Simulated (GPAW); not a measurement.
Consider Ge (P6_3/mmc).

```cif
data_structure
_symmetry_space_group_name_H-M 'P 1'
_symmetry_Int_Tables_number 1
_cell_length_a 3.9976
_cell_length_b 3.9976
_cell_length_c 6.5994
_cell_angle_alpha 90.000
_cell_angle_beta 90.000
_cell_angle_gamma 120.000
_cell_volume 91.33
loop_
_atom_site_label
_atom_site_type_symbol
_atom_site_fract_x
_atom_site_fract_y
_atom_site_fract_z
_atom_site_occupancy
Ge1 Ge 0.33333 0.66667 0.93710 1
Ge2 Ge 0.66667 0.33333 0.43710 1
Ge3 Ge 0.33333 0.66667 0.56290 1
Ge4 Ge 0.66667 0.33333 0.06290 1
```

Absorber: atom 1, with 3 Ge at 2.45 Å and 1 Ge at 2.47 Å (tetrahedral, site symmetry 3m). Method: GPAW, LDA, excited-electron core hole (neutral cell), 12-atom cell with 6.9 Å between holes, 4×4×4 k points, dipole transitions, Gaussian full width 1.96 eV up to 4 eV, rising linearly to 3.5 eV at 25 eV.

This is not the structure that Ge takes at ambient pressure and room temperature (diamond type); it is a model or a phase of other conditions.

Where do the maxima of the Ge K edge fall?

Main maxima up to 29 eV above the zero (height): 2.8 eV (1.60), 7.0 eV (1.18) and 25.6 eV (0.87). A K edge sees empty p states on the absorber. 

The Ge K spectrum (energy from the lowest empty level; intensity scaled to a mean of 1 over the first 20 eV; polarised curves are means over the symmetry-equivalent atoms):

| E (eV) | isotropic | ε ⊥ c | ε ∥ c |
| --- | --- | --- | --- |
| -2.0 | 0.01 | 0.01 | 0.01 |
| -1.5 | 0.05 | 0.04 | 0.05 |
| -1.0 | 0.14 | 0.13 | 0.16 |
| -0.5 | 0.35 | 0.33 | 0.39 |
| 0.0 | 0.65 | 0.62 | 0.70 |
| 0.5 | 0.95 | 0.92 | 1.01 |
| 1.0 | 1.19 | 1.16 | 1.26 |
| 1.5 | 1.36 | 1.33 | 1.44 |
| 2.0 | 1.51 | 1.46 | 1.59 |
| 2.5 | 1.59 | 1.57 | 1.64 |
| 3.0 | 1.59 | 1.59 | 1.57 |
| 3.5 | 1.49 | 1.52 | 1.43 |
| 4.0 | 1.35 | 1.39 | 1.29 |
| 4.5 | 1.23 | 1.25 | 1.20 |
| 5.0 | 1.16 | 1.16 | 1.14 |
| 5.5 | 1.13 | 1.14 | 1.10 |
| 6.0 | 1.14 | 1.15 | 1.10 |
| 6.5 | 1.16 | 1.18 | 1.13 |
| 7.0 | 1.18 | 1.18 | 1.17 |
| 7.5 | 1.17 | 1.17 | 1.18 |
| 8.0 | 1.14 | 1.14 | 1.16 |
| 8.5 | 1.11 | 1.10 | 1.13 |
| 9.0 | 1.07 | 1.04 | 1.12 |
| 9.5 | 1.03 | 0.98 | 1.13 |
| 10.0 | 1.00 | 0.93 | 1.13 |
| 10.5 | 0.98 | 0.92 | 1.10 |
| 11.0 | 0.96 | 0.93 | 1.02 |
| 11.5 | 0.93 | 0.94 | 0.91 |
| 12.0 | 0.87 | 0.92 | 0.78 |
| 12.5 | 0.79 | 0.86 | 0.66 |
| 13.0 | 0.71 | 0.77 | 0.59 |
| 13.5 | 0.66 | 0.70 | 0.57 |
| 14.0 | 0.63 | 0.66 | 0.58 |
| 14.5 | 0.64 | 0.65 | 0.61 |
| 15.0 | 0.66 | 0.67 | 0.65 |
| 15.5 | 0.69 | 0.69 | 0.69 |
| 16.0 | 0.72 | 0.71 | 0.73 |
| 16.5 | 0.74 | 0.73 | 0.76 |
| 17.0 | 0.76 | 0.75 | 0.77 |
| 17.5 | 0.76 | 0.76 | 0.77 |
| 18.0 | 0.77 | 0.77 | 0.77 |
| 18.5 | 0.77 | 0.77 | 0.77 |
| 19.0 | 0.78 | 0.78 | 0.78 |
| 19.5 | 0.78 | 0.78 | 0.79 |
| 20.0 | 0.79 | 0.78 | 0.79 |
| 20.5 | 0.79 | 0.78 | 0.80 |
| 21.0 | 0.78 | 0.77 | 0.80 |
| 21.5 | 0.78 | 0.77 | 0.80 |
| 22.0 | 0.78 | 0.77 | 0.80 |
| 22.5 | 0.78 | 0.78 | 0.80 |
| 23.0 | 0.79 | 0.79 | 0.80 |
| 23.5 | 0.81 | 0.81 | 0.82 |
| 24.0 | 0.83 | 0.83 | 0.83 |
| 24.5 | 0.85 | 0.85 | 0.84 |
| 25.0 | 0.86 | 0.87 | 0.84 |
| 25.5 | 0.87 | 0.89 | 0.82 |
| 26.0 | 0.86 | 0.89 | 0.80 |
| 26.5 | 0.85 | 0.88 | 0.78 |
| 27.0 | 0.83 | 0.86 | 0.76 |
| 27.5 | 0.80 | 0.83 | 0.75 |
| 28.0 | 0.77 | 0.79 | 0.74 |
| 28.5 | 0.74 | 0.74 | 0.73 |
| 29.0 | 0.70 | 0.70 | 0.71 |
| 29.5 | 0.67 | 0.66 | 0.70 |
| 30.0 | 0.65 | 0.63 | 0.68 |

The script folds with a Gaussian, whereas the core hole's own line is a Lorentzian, so the onset is too steep and the first peak too high. The unit cell's mesh shows no gap over 0.35 eV. That is right for a metallic compound; for a small-gap or correlated insulator it would be the fault of the functional or of the assumed magnetic order, and the hole would be screened too well. The structure is a computed Materials Project entry and may be a hypothetical form.

Measured cost of the runs behind these results (GPAW, LDA, Ge, cutoff 430 eV), all on 4 MPI ranks of Arm Neoverse V2, shared host:

| run | atoms | k-mesh | spectrum's k-mesh | empty bands | core hole | wall time |
| --- | --- | --- | --- | --- | --- | --- |
| SCF | 4 | 7×7×4 | – | – | – | 5.8 s |
| core-level spectrum | 12 | 4×4×4 | 4×4×4 | 165 | XCH | 6.1 min |

[Banner, clock and machine lines of the logs are left out without a mark of their own.]

[Logs are printed without paths, hosts, clocks, repeated set-up lines and the standing remarks that a program may print on its own settings, such as how far it seeks lower states.]

[Hosts, paths, dates, database ids (printed as entryN), source tags and the programs' standing remarks are cut or masked in the printed files.]

[Lists of maxima count a maximum above −3 eV only where it reaches 4 % of the highest in the window and stands out from its surroundings by 2 % of it (1.5 % where it reaches 55 %); shoulders and weaker maxima are passed over, and of the rest the first, up to two pre-edge ones and the few strongest are named.]
